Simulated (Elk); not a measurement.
**Li2CoCl4: spin-resolved bands and density of states**

How do the spin channels of Li2CoCl4 fill?

Main program and level: Elk 11.2.3 (patched build); PBE with U = 3.50 eV on Co d; all-electron APW+lo, Dirac cores, scalar-relativistic bands.

## 1. Set-up

The structure is orthorhombic, space group Cmmm (No. 65). The conventional cell has a = 7.238 Å, b = 9.831 Å, c = 3.589 Å, α = 90.00°, β = 90.00°, γ = 90.00°. Nearest to Li lie 6 Cl at 2.46 to 2.55 Å. Co has 6 Cl at 2.30 to 2.44 Å nearest. Nearest to Cl lie 2 Co at 2.44 Å and 2 Li at 2.46 Å. Nearest to Cl lie 1 Co at 2.30 Å and 4 Li at 2.55 Å. Farther neighbours and most contacts between anions are not listed.

Coordinates:

```cif
data_structure
_symmetry_space_group_name_H-M 'P 1'
_symmetry_Int_Tables_number 1
_cell_length_a 6.1042
_cell_length_b 6.1042
_cell_length_c 3.5895
_cell_angle_alpha 90.000
_cell_angle_beta 90.000
_cell_angle_gamma 107.273
_cell_volume 127.72
loop_
_atom_site_label
_atom_site_type_symbol
_atom_site_fract_x
_atom_site_fract_y
_atom_site_fract_z
_atom_site_occupancy
Li1 Li 0.50000 0.00000 0.50000 1
Li2 Li 0.00000 0.50000 0.50000 1
Co3 Co 0.00000 0.00000 0.00000 1
Cl4 Cl 0.77130 0.77130 0.50000 1
Cl5 Cl 0.76647 0.23353 0.00000 1
Cl6 Cl 0.22870 0.22870 0.50000 1
Cl7 Cl 0.23353 0.76647 0.00000 1
```

The cell comes from a database of computed structures and need not be the stable phase.

## 2. The magnetic state

Bands and densities of states are read from a converged potential, so the magnetic state comes first.

This is the lowest of the starts that converged (ferro +).

The last three numbers of an atom's line are a seed field in its sphere. It points against the wanted moment and shrinks by the factor reducebf each loop.

elk.in reads:

```
tasks
  0

xctype
  20

rgkmax
  7.0

nempty
  8

swidth
  0.001837

reducebf
  0.6

epsengy
  1e-05

maxscl
  100

lmaxi
  3

lmaxo
  10

lmaxapw
  10

spinpol
  .true.

sppath
  './'

avec
  6.83933787289 -9.28907705910 0.00000000000
  6.83933787289 9.28907705910 0.00000000000
  0.00000000000 0.00000000000 6.78313428100

atoms
  3
  'Li.in'
  2
  0.5000000000 0.0000000000 0.5000000000   0.000000 0.000000 0.000000
  0.0000000000 0.5000000000 0.5000000000   0.000000 0.000000 0.000000
  'Co.in'
  1
  0.0000000000 0.0000000000 0.0000000000   0.000000 0.000000 -0.300000
  'Cl.in'
  4
  0.7713001700 0.7713001700 0.5000000000   0.000000 0.000000 0.000000
  0.7664696000 0.2335304000 0.0000000000   0.000000 0.000000 0.000000
  0.2286998300 0.2286998300 0.5000000000   0.000000 0.000000 0.000000
  0.2335304000 0.7664696000 0.0000000000   0.000000 0.000000 0.000000

ngridk
  6 6 6

dft+u
  1 1
  2 2 0.128623 0.000000
```

Started as:

```sh
> OMP_NUM_THREADS=4 elk
```

Numbers of over 12 decimals in the logs are rounded to 6 here.

Log:

```text
Warning(init1): few empty states an atom for a second variation :    8.000000000
 they are its basis, with spin, DFT+U, afieldc (12 by default), in Hartree-Fock and RDMFT; 30 and more for pressures
Warning(gndstate): core states of species 2 leak from the muffin-tin :   0.1061887297E-02

--- INFO.OUT ---
┌─────────────────────────┐
│ Elk code version 11.2.3 │
└─────────────────────────┘

All units are atomic (Hartree, Bohr, etc.)

┌─────────────────────────────────────────────────┐
│ Ground-state run starting from atomic densities │
└─────────────────────────────────────────────────┘

Lattice vectors :
   6.839337873      -9.289077059       0.000000000
   6.839337873       9.289077059       0.000000000
   0.000000000       0.000000000       6.783134281

Species : 1 (Li)
 parameters loaded from : Li.in
 name : lithium
 nuclear charge    :   -3.000000000
 electronic charge :    3.000000000
 atomic mass :    12652.66898
 muffin-tin radius :    1.800000000
 number of radial points in muffin-tin :    593
 inner part over the whole radius :   0.9806707936E-02
 number on inner part of muffin-tin    :    401
 approximate nuclear radius :   0.4000070961E-04
 number of mesh points to nuclear radius :    148
 atomic positions (lattice), magnetic fields (Cartesian) :
  1 :   0.50000000  0.00000000  0.50000000    0.00000000  0.00000000  0.00000000
  2 :   0.00000000  0.50000000  0.50000000    0.00000000  0.00000000  0.00000000

Species : 2 (Co)
 parameters loaded from : Co.in
 name : cobalt
 nuclear charge    :   -27.00000000
 electronic charge :    27.00000000
 atomic mass :    107428.6517
 muffin-tin radius :    2.237511528
 number of radial points in muffin-tin :    993
 inner part over the whole radius :   0.9890610007E-02
 number on inner part of muffin-tin    :    699
 approximate nuclear radius :   0.7243775530E-04
 number of mesh points to nuclear radius :    335
 atomic positions (lattice), magnetic fields (Cartesian) :
  1 :   0.00000000  0.00000000  0.00000000    0.00000000  0.00000000 -0.30000000

Species : 3 (Cl)
 parameters loaded from : Cl.in
 name : chlorine
 nuclear charge    :   -17.00000000
 electronic charge :    17.00000000
 atomic mass :    64626.86550
 muffin-tin radius :    2.051052234
 number of radial points in muffin-tin :    793
 inner part over the whole radius :   0.9819045439E-02
 number on inner part of muffin-tin    :    553
 approximate nuclear radius :   0.6305718926E-04
 number of mesh points to nuclear radius :    254
 atomic positions (lattice), magnetic fields (Cartesian) :
  1 :  -0.22869983 -0.22869983  0.50000000    0.00000000  0.00000000  0.00000000
  2 :  -0.23353040  0.23353040  0.00000000    0.00000000  0.00000000  0.00000000
  3 :   0.22869983  0.22869983  0.50000000    0.00000000  0.00000000  0.00000000
  4 :   0.23353040 -0.23353040  0.00000000    0.00000000  0.00000000  0.00000000

Total number of atoms per unit cell :    7
Total muffin-tin volume :    240.3511003
 ratio of muffin-tin to unit cell volume :   0.2788682554

Spin treatment :
 spin-polarised
 global magnetic field (Cartesian) :    0.000000000       0.000000000       0.000000000
 collinear magnetisation in z-direction

Number of Bravais lattice symmetries :    8
Number of crystal symmetries         :    8
Crystal has inversion symmetry
Real symmetric eigensolver will be used

k-point grid :      6     6     6
k-point offset :    0.000000000       0.000000000       0.000000000
k-point set is reduced with full crystal symmetry group
Total number of k-points :       52

Muffin-tin radius times maximum |G+k| :    7.000000000
 using average radius
Maximum |G+k| for APW functions       :    3.489600873
Maximum (1/2)|G+k|²                   :    6.088657128
Maximum |G| for potential and density :    12.00000000
Constant for pseudocharge density :    7
 order of it for each species :   14  14  14
 order of it for pair densities of each species (exact exchange by exxq0 0: 18) :    7  12  10
Radial integration step length :    1

G-vector grid sizes :     45    45    27
Number of G-vectors :    25085

Maximum angular momentum used for
 APW functions            :   10
 outer part of muffin-tin :   10
 inner part of muffin-tin :    3

Number of empty states         :     56
Total number of valence states :    162
Total number of core states    :     52

Third-order local-orbitals added for an l without core states : T
Total number of local-orbitals :     60

Exchange-correlation functional :     20     0     0
 Perdew-Burke-Ernzerhof, Phys. Rev. Lett. 77, 3865 (1996)
 gradient requirement :    1
 generalised gradient approximation (GGA)

DFT+U calculation
 fully localised limit (FLL)
 see Phys. Rev. B 52, R5467 (1995)
 species : 2 (Co), l = 2, U =   0.12862300, J =   0.00000000

Smearing type :    3
 Fermi-Dirac
Smearing width :   0.1837000000E-02
Effective electronic temperature (K) :    580.0787206

Mixing type :    3
 Broyden mixing, J. Phys. A: Math. Gen. 17, L317 (1984)

Kohn-Sham potential initialised from atomic data

┌──────────────────────────────┐
│ Self-consistent loop started │
└──────────────────────────────┘

┌─────────────────┐
│ Loop number : 1 │
└─────────────────┘

Energies :
 Fermi                       :     0.87989098519402E-02
 sum of occupied eigenvalues :     -1868.7040650411
 electron kinetic            :      3285.2249849917
 core electron kinetic       :      3058.7946453212
 Coulomb                     :     -6364.7787932458
 Coulomb potential           :     -4913.6899685704
 nuclear-nuclear             :     -427.76572221087
 electron-nuclear            :     -6969.2517232033
 Hartree                     :      1032.2386521683
 Madelung                    :     -3907.9338089606
 xc potential                :     -240.09829688740
 xc effective B-field        :    -0.140730
 external B-field            :      0.000000
 exchange                    :     -172.37096251658
 correlation                 :     -4.101479
 DFT+U                       :     0.370580
 electron entropic           :    -0.24839748093720E-02
 total energy                :     -3255.6581538291
 (external B-field energy excluded from total)

Density of states at Fermi energy :    238.9644754
 (states/Hartree/unit cell)

Estimated indirect band gap :   0.2763174055E-03
 from k-point 2 to k-point 21
Estimated direct band gap   :   0.1228307158E-02
 at k-point 41

Charges :
 core                        :    52.00000000
 valence                     :    49.00000000
 interstitial                :    10.11334167
 muffin-tins (core leakage)
  species : 1 (Li)
   atom 1                    :    2.109647003     (   0.000000000    )
   atom 2                    :    2.109647003     (   0.000000000    )
  species : 2 (Co)
   atom 1                    :    25.58040613     (  0.1061536464E-02)
  species : 3 (Cl)
   atom 1                    :    15.23255974     (  0.4644722210E-04)
   atom 2                    :    15.31091935     (  0.4652816359E-04)
   atom 3                    :    15.23255974     (  0.4644722210E-04)
   atom 4                    :    15.31091935     (  0.4652816359E-04)
 total in muffin-tins        :    90.88665833
 total calculated charge     :    100.9987492
 total charge                :    101.0000000
 error                       :   0.1250842742E-02

Moments :
 interstitial                :   0.1459993092
 muffin-tins
  species : 1 (Li)
   atom 1                    :   0.6471568760E-03
   atom 2                    :   0.6471568760E-03
  species : 2 (Co)
   atom 1                    :    2.498924006
  species : 3 (Cl)
   atom 1                    :   0.1203477218
   atom 2                    :   0.5653793444E-01
   atom 3                    :   0.1203477218
   atom 4                    :   0.5653793444E-01
 total in muffin-tins        :    2.853989632
 total moment                :    2.999988941

[... earlier loops left out ...]

┌──────────────────┐
│ Loop number : 33 │
└──────────────────┘

Energies :
 Fermi                       :     0.129019
 sum of occupied eigenvalues :     -1857.7737191950
 electron kinetic            :      3284.8607981933
 core electron kinetic       :      3057.9771449865
 Coulomb                     :     -6363.5933478599
 Coulomb potential           :     -4914.1853303664
 nuclear-nuclear             :     -427.76572221087
 electron-nuclear            :     -6966.2552618668
 Hartree                     :      1030.4276362178
 Madelung                    :     -3906.5006826767
 xc potential                :     -228.25388929462
 xc effective B-field        :    -0.195298
 external B-field            :      0.000000
 exchange                    :     -172.35145668292
 correlation                 :     -4.094776
 DFT+U                       :     0.411895
 electron entropic           :    -0.37764066764927E-08
 total energy                :     -3254.7668873004
 (external B-field energy excluded from total)

Density of states at Fermi energy :   0.6650179667E-04
 (states/Hartree/unit cell)

Estimated indirect band gap :   0.5186290475E-01
 from k-point 52 to k-point 52
Estimated direct band gap   :   0.5186290475E-01
 at k-point 52

Charges :
 core                        :    52.00000000
 valence                     :    49.00000000
 interstitial                :    10.12909822
 muffin-tins (core leakage)
  species : 1 (Li)
   atom 1                    :    2.111196261     (   0.000000000    )
   atom 2                    :    2.111196261     (   0.000000000    )
  species : 2 (Co)
   atom 1                    :    25.47602275     (  0.1061887297E-02)
  species : 3 (Cl)
   atom 1                    :    15.28374736     (  0.4692493417E-04)
   atom 2                    :    15.30249590     (  0.4704569097E-04)
   atom 3                    :    15.28374736     (  0.4692493417E-04)
   atom 4                    :    15.30249590     (  0.4704569097E-04)
 total in muffin-tins        :    90.87090178
 total calculated charge     :    100.9987480
 total charge                :    101.0000000
 error                       :   0.1252044799E-02

Moments :
 interstitial                :  -0.1335377548
 muffin-tins
  species : 1 (Li)
   atom 1                    :  -0.1280843961E-02
   atom 2                    :  -0.1280843961E-02
  species : 2 (Co)
   atom 1                    :   -2.705851762
  species : 3 (Cl)
   atom 1                    :  -0.6180935412E-01
   atom 2                    :  -0.1721462345E-01
   atom 3                    :  -0.6180935412E-01
   atom 4                    :  -0.1721462345E-01
 total in muffin-tins        :   -2.866461405
 total moment                :   -2.999999160

┌──────────────────────────────┐
│ Self-consistent loop stopped │
└──────────────────────────────┘

Warning : core states of species 2 leak from the muffin-tin :   0.1061887297E-02

Wrote STATE.OUT
```

Wall time 46 min (4 threads of Intel Xeon 6975P-C (Granite Rapids), shared host); peak memory 0.76 GiB; 2.8 h of CPU time.

Spin moment in the muffin-tin sphere by atom:

| atom | spin moment in the muffin-tin sphere (μB) |
| --- | --- |
| Li1 | 0.00 |
| Li2 | 0.00 |
| Co3 | -2.71 |
| Cl4 | -0.06 |
| Cl5 | -0.02 |
| Cl6 | -0.06 |
| Cl7 | -0.02 |

Read from the output:

```
density of states at the Fermi level : 2.44e-6 states/eV/cell
moment between the spheres           : -0.1335 μB
magnetization                        : -3.000 μB
final state                          : ferromagnetic
```

The seeded moments ended reversed as a whole, which leaves the pattern as it was.

## 3. Levels along a path and on the mesh

The potential is kept. Point names follow a standard table for this cell's lattice and can differ from other conventions. The density of states is interpolated from the levels on the mesh (so its value at the Fermi level can differ from the smeared one of the ground-state run), and the bands are solved anew along a path of special points.

Edit elk.in of step 2 so:

```diff
@@ -1,3 +1,7 @@
 tasks
-  0
+  10
+  20
+  15
+  33
+  73
 
@@ -52,3 +56,3 @@
   1
-  0.0000000000 0.0000000000 0.0000000000   0.000000 0.000000 -0.300000
+  0.0000000000 0.0000000000 0.0000000000   0.000000 0.000000 -0.000300
   'Cl.in'
@@ -66 +70,22 @@
   2 2 0.128623 0.000000
+
+wplot
+  300 60 1
+  -0.35000 0.25000
+
+plot1d
+  7 84
+  0.00000000 0.00000000 0.00000000
+  -0.50000000 0.50000000 0.00000000
+  -0.38552612 0.61447388 0.00000000
+  0.38552612 0.38552612 0.00000000
+  0.00000000 0.00000000 0.00000000
+  0.00000000 0.00000000 0.50000000
+  0.38552612 0.38552612 0.50000000
+
+plot3d
+  0 0 0
+  1 0 0
+  0 1 0
+  0 0 1
+  31 31 18
```

Started as:

```sh
> OMP_NUM_THREADS=4 elk
```

Log:

```text
┌─────────────────────────────────┐
│ Elk code version 11.2.3 started │
└─────────────────────────────────┘

Info(readinput): the functional depends on the density's gradient
 muffin-tin radial points multiplied by    2.00000
 (not where nrmtscf is given)

┌───────────────────┐
│ Current task : 10 │
└───────────────────┘
Info(checkmt): changed muffin-tin radius of species 2 (Co) from   2.4000 to   2.2375
Info(checkmt): changed muffin-tin radius of species 3 (Cl) from   2.2000 to   2.0511

Info(writedos):
 Total density of states written to TDOS.OUT

 Partial density of states written to PDOS_Sss_Aaaaa.OUT
 for all species and atoms

 Spin-quantisation axis :    0.000000000       0.000000000       1.000000000

 Eigenvalues of a random matrix symmetrised with the site
 symmetries in the Yₗₘ basis written to ELMIREP.OUT for all
 species and atoms. Degenerate eigenvalues correspond to
 irreducible representations of each site symmetry group

 Interstitial density of states written to IDOS.OUT

 Fermi energy is at zero in plots

 DOS units are states/Hartree/unit cell

┌───────────────────┐
│ Current task : 20 │
└───────────────────┘

Info(bandstr):
 Band structure plot written to BAND.OUT

 Fermi energy is at zero in plot

 Vertex location lines written to BANDLINES.OUT

┌───────────────────┐
│ Current task : 15 │
└───────────────────┘

Warning(init1): few empty states an atom for a second variation :    8.000000000
 they are its basis, with spin, DFT+U, afieldc (12 by default), in Hartree-Fock and RDMFT; 30 and more for pressures

Info(writelsj):
 muffin-tin L, S and J expectation values written to LSJ.OUT

┌───────────────────┐
│ Current task : 33 │
└───────────────────┘

Info(rhoplot): 3D density plot written to RHO3D.OUT

┌───────────────────┐
│ Current task : 73 │
└───────────────────┘

Info(vecplot):
 3D magnetisation density written to MAG3D.OUT

┌──────────────────┐
│ Elk code stopped │
└──────────────────┘
```

Elapsed: 3.7 min, on 4 threads; peak memory 1.1 GiB.

Electronic bands along the path, in eV, zero at the Fermi level; # counts the bands kept:

| point | up #14 | up #15 | up #16 | up #17 | down #14 | down #15 | down #16 | down #17 |
| --- | --- | --- | --- | --- | --- | --- | --- | --- |
| Γ | -0.67 | 0.96 | 0.98 | 1.54 | -2.63 | -2.58 | -1.98 | -1.35 |
| halfway | -1.04 | 0.97 | 1.06 | 1.53 | -2.73 | -2.70 | -2.00 | -1.78 |
| Y | -1.44 | 0.98 | 1.13 | 1.53 | -3.10 | -2.80 | -2.28 | -2.01 |
| 0.40 of the way | -1.40 | 0.98 | 1.12 | 1.53 | -3.10 | -2.80 | -2.23 | -2.01 |
| C0 | -1.26 | 0.98 | 1.10 | 1.52 | -3.08 | -2.80 | -2.04 | -2.01 |
| 0.47 of the way | -0.89 | 0.97 | 1.02 | 1.51 | -2.76 | -2.71 | -2.00 | -1.59 |
| Σ0 | -1.26 | 0.98 | 1.10 | 1.52 | -3.08 | -2.80 | -2.04 | -2.01 |
| halfway | -0.82 | 0.97 | 1.02 | 1.51 | -2.92 | -2.70 | -1.99 | -1.53 |
| Γ | -0.67 | 0.96 | 0.98 | 1.54 | -2.63 | -2.58 | -1.98 | -1.35 |
| 0.47 of the way | -0.91 | 0.91 | 0.96 | 1.38 | -3.00 | -2.94 | -2.25 | -1.59 |
| Z | -1.27 | 0.85 | 1.00 | 1.61 | -3.81 | -2.98 | -2.04 | -2.04 |
| halfway | -1.03 | 0.81 | 0.93 | 1.52 | -3.37 | -3.36 | -2.30 | -1.75 |
| A0 | -0.72 | 0.76 | 0.79 | 1.56 | -3.13 | -2.91 | -2.16 | -1.39 |

The density of states has structure finer than the step of the table below, so its rows give means over 0.5 eV, whole bins alone (the curve runs from -9.52 to 6.75 eV). Peaks (eV: height): up -5.44: 6.19, -3.16: 5.47, 0.93: 8.64, 1.41: 4.82; down -6.59: 6.78, -6.20: 8.14, -5.99: 5.92, -3.05: 5.36; Li1 p up -5.44: 0.0241, -3.43: 0.0168, 5.50: 0.0664, 5.99: 0.0814; Li1 p down -3.27: 0.018, 5.88: 0.0821; Co3 d up -2.67: 1.47, -0.93: 1.90, 0.93: 7.76, 1.41: 3.98.

Density of states against energy, zero at the Fermi level; means over each step; 7 of 8 lines; values in states/eV/cell:

| energy (eV) | up | down | Li1 p up | Li1 p down | Co3 d up | Co3 d down | Cl4 p up |
| --- | --- | --- | --- | --- | --- | --- | --- |
| -7.5 | 0 | 0 | 0 | 0 | 0 | 0 | 0 |
| -7.0 | 0 | 0.217 | 0 | 3.4e-4 | 0 | 0.127 | 0 |
| -6.5 | 0.0438 | 5.45 | 0 | 0.00475 | 0.00113 | 3.39 | 0.00597 |
| -6.0 | 1.92 | 4.36 | 8.0e-4 | 0.00206 | 0.110 | 2.41 | 0.210 |
| -5.5 | 4.32 | 1.71 | 0.0163 | 0.00585 | 0.451 | 0.253 | 0.498 |
| -5.0 | 2.84 | 2.28 | 0.00693 | 0.00550 | 0.551 | 0.530 | 0.312 |
| -4.5 | 2.38 | 3.88 | 0.00775 | 0.00844 | 0.179 | 1.41 | 0.321 |
| -4.0 | 4.01 | 3.86 | 0.0126 | 0.0149 | 0.269 | 0.501 | 0.519 |
| -3.5 | 4.07 | 3.45 | 0.0133 | 0.0148 | 0.363 | 0.195 | 0.622 |
| -3.0 | 4.70 | 4.44 | 0.00966 | 0.0124 | 0.936 | 0.143 | 0.708 |
| -2.5 | 1.72 | 1.46 | 0.00155 | 9.4e-4 | 0.586 | 0.225 | 0.237 |
| -2.0 | 0 | 1.17 | 0 | 3.5e-4 | 0 | 0.266 | 0 |
| -1.5 | 0.0235 | 1.73 | 1.7e-5 | 4.3e-4 | 0.0127 | 0.544 | 0.00134 |
| -1.0 | 1.89 | 0 | 5.3e-4 | 0 | 0.919 | 0 | 0.140 |
| -0.5 | 0.0903 | 0 | 1.8e-5 | 0 | 0.0426 | 0 | 0.00723 |
| 0.0 | 0 | 0 | 0 | 0 | 0 | 0 | 0 |
| 0.5 | 0.131 | 0 | 4.4e-5 | 0 | 0.115 | 0 | 4.3e-4 |
| 1.0 | 3.87 | 0 | 0.00173 | 0 | 3.47 | 0 | 0.0258 |
| 1.5 | 2.00 | 0 | 2.7e-4 | 0 | 1.66 | 0 | 0.104 |
| 2.0 | 0 | 0 | 0 | 0 | 0 | 0 | 0 |
| 2.5 | 0 | 0 | 0 | 0 | 0 | 0 | 0 |
| 3.0 | 0 | 0 | 0 | 0 | 0 | 0 | 0 |
| 3.5 | 2.0e-5 | 0.0101 | 0 | 0 | 0 | 4.2e-5 | 0 |
| 4.0 | 0.0270 | 0.137 | 1.7e-5 | 1.1e-4 | 1.4e-4 | 5.8e-4 | 3.9e-4 |
| 4.5 | 0.210 | 0.673 | 0.00200 | 0.00419 | 0.00108 | 0.00278 | 0.00412 |
| 5.0 | 1.17 | 1.92 | 0.0237 | 0.0286 | 0.00627 | 0.00613 | 0.0207 |
| 5.5 | 2.62 | 1.86 | 0.0571 | 0.0517 | 0.0156 | 0.00376 | 0.0582 |
| 6.0 | 2.61 | 2.41 | 0.0718 | 0.0693 | 0.0171 | 0.00688 | 0.0417 |

## 4. What came out

```yaml
state: ferromagnetic
largest_moment: 2.71 μB
```

In words: Right at the Fermi level (the table gives means over its steps) the density of states is 0 states/eV a cell for spin up and 0 for spin down: a gap in both channels. Within the window shown, the centres of the Co3 d states of the two spins lie 4.4 eV apart, a rough measure of the splitting of the spins, to which the U adds. The state is the lowest of the starts that converged; no opposed start was among them. These are Kohn–Sham levels without spin–orbit coupling. Under a U a part-filled d shell can order its orbitals; no such lower state was searched for, and the cell's symmetry can forbid it.

[Logs and program files are shortened in this print: banners, set-up blocks, solver, clock and traceback lines can be left out without a mark of their own.]

[Logs are printed without paths, hosts, clocks, repeated set-up lines and the standing remarks that a program may print on its own settings, such as how far it seeks lower states.]

[Hosts, paths, dates, database ids (printed as entryN), source tags and the programs' standing remarks are cut or masked in the printed files.]

[Where a cell is said to come from a database of computed structures, the database is the Materials Project.]
